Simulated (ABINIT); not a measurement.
An input for ABINIT 10.8.3 (Cu2O (Cuprite)):

```
acell 3*1.0 Angstrom
rprim 
  4.260000000000 0.000000000000 0.000000000000
  0.000000000000 4.260000000000 0.000000000000
  0.000000000000 0.000000000000 4.260000000000
ntypat 2
znucl 29 8
natom 6
typat 1 1 1 1 2 2
xred 
  0.250000000000 0.250000000000 0.250000000000
  0.250000000000 0.750000000000 0.750000000000
  0.750000000000 0.750000000000 0.250000000000
  0.750000000000 0.250000000000 0.750000000000
  0.000000000000 0.000000000000 0.000000000000
  0.500000000000 0.500000000000 0.500000000000
pp_dirpath "pseudos"
pseudos "Cu.upf, O.upf"
ecut 38
ngkpt 6 6 6
nshiftk 1
shiftk 0 0 0
kptopt 1
chksymbreak 0
nband 51
occopt 1
tolvrs 1e-10
nstep 60
prtwf 0
optforces 0
optstress 0
indata_prefix "in"
outdata_prefix "out"
tmpdata_prefix "tmp"
```

The database entry behind the starting cell differs from later determinations by our own check (0.1 to 0.3 % short, probably kX units), so it need not match the best structure at ambient conditions.

```sh
OMP_NUM_THREADS=1 mpirun -n 8 abinit run.abi > log
```

Question: How long will it take on 8 MPI ranks of Arm Neoverse N1, shared host, and how much memory?

It took 1.8 min; on shared hardware allow 54 s to 3.6 min. Peak host memory was 0.72 GiB.

[Paths, hosts, dates, memory and timing lines, banners, echoed tables and standing remarks are left out of the program output.]

[Logs are printed without paths, hosts, clocks, repeated set-up lines and the standing remarks that a program may print on its own settings, such as how far it seeks lower states.]

[Runs of the session that timed out or met a known fault of the program may be left out.]

[Hosts, paths, dates, database ids (printed as entryN), source tags and the programs' standing remarks are cut or masked in the printed files.]

[G0W0 gaps are taken among the corrected bands and points alone; a level outside them can change the order at an edge.]

[Where the unnamed code stands beside ABINIT at settings called matched, ABINIT's density can come from a denser mesh and the files from another edition; pairs whose starting gaps differed by over 0.03 eV were left out, so agreement reads better than it is.]
